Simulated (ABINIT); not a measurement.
Planning a run of ABINIT 10.8.3 on NaHO (R3m). The input:

```
acell 3*1.0 Angstrom
rprim 
  1.905653384186 1.100229494321 2.540512334809
  -1.905653384186 1.100229494321 2.540512334809
  0.000000000000 -2.200458988704 2.540512334782
ntypat 3
znucl 11 1 8
natom 3
typat 1 2 3
xred 
  0.014030000000 0.014030000000 0.014030000000
  0.613306000000 0.613306000000 0.613306000000
  0.485869000000 0.485869000000 0.485869000000
pp_dirpath "pseudos"
pseudos "Na.upf, H.upf, O.upf"
ecut 38
ngkpt 4 4 4
nshiftk 1
shiftk 0 0 0
kptopt 1
chksymbreak 0
istwfk *1
occopt 1
irdwfk 1
optdriver 4
nband 29
gwcalctyp 10
ecutsigx 38
symsigma 1
nkptgw 13
kptgw 
  0.0000000000 0.0000000000 0.0000000000
  0.2500000000 0.0000000000 0.0000000000
  0.5000000000 0.0000000000 0.0000000000
  0.2500000000 0.2500000000 0.0000000000
  0.5000000000 0.2500000000 0.0000000000
  -0.2500000000 0.2500000000 0.0000000000
  0.5000000000 0.5000000000 0.0000000000
  0.2500000000 0.2500000000 0.2500000000
  0.5000000000 0.2500000000 0.2500000000
  -0.2500000000 0.2500000000 0.2500000000
  0.5000000000 0.5000000000 0.2500000000
  -0.2500000000 0.5000000000 0.2500000000
  0.5000000000 0.5000000000 0.5000000000
bdgw 
  1 12
  1 12
  1 12
  1 12
  1 12
  1 12
  1 12
  1 12
  1 12
  1 12
  1 12
  1 12
  1 12
ecuteps 3.9
irdscr 1
ppmodel 1
indata_prefix "in"
outdata_prefix "out"
tmpdata_prefix "tmp"
```

```sh
OMP_NUM_THREADS=1 mpirun -n 4 abinit run.abi > log
```

Question: How long will it take on 4 MPI ranks of Intel Xeon Platinum 8488C (Sapphire Rapids), shared host, and how much memory?

It took 25 s; on shared hardware allow 13 s to 51 s. Peak host memory was 0.85 GiB.

[Paths, hosts, dates, memory and timing lines, banners, echoed tables and standing remarks are left out of the program output.]

[Logs are printed without paths, hosts, clocks, repeated set-up lines and the standing remarks that a program may print on its own settings, such as how far it seeks lower states.]

[Runs of the session that timed out or met a known fault of the program may be left out.]

[Hosts, paths, dates, database ids (printed as entryN), source tags and the programs' standing remarks are cut or masked in the printed files.]

[G0W0 gaps are taken among the corrected bands and points alone; a level outside them can change the order at an edge.]

[Where the unnamed code stands beside ABINIT at settings called matched, ABINIT's density can come from a denser mesh and the files from another edition; pairs whose starting gaps differed by over 0.03 eV were left out, so agreement reads better than it is.]
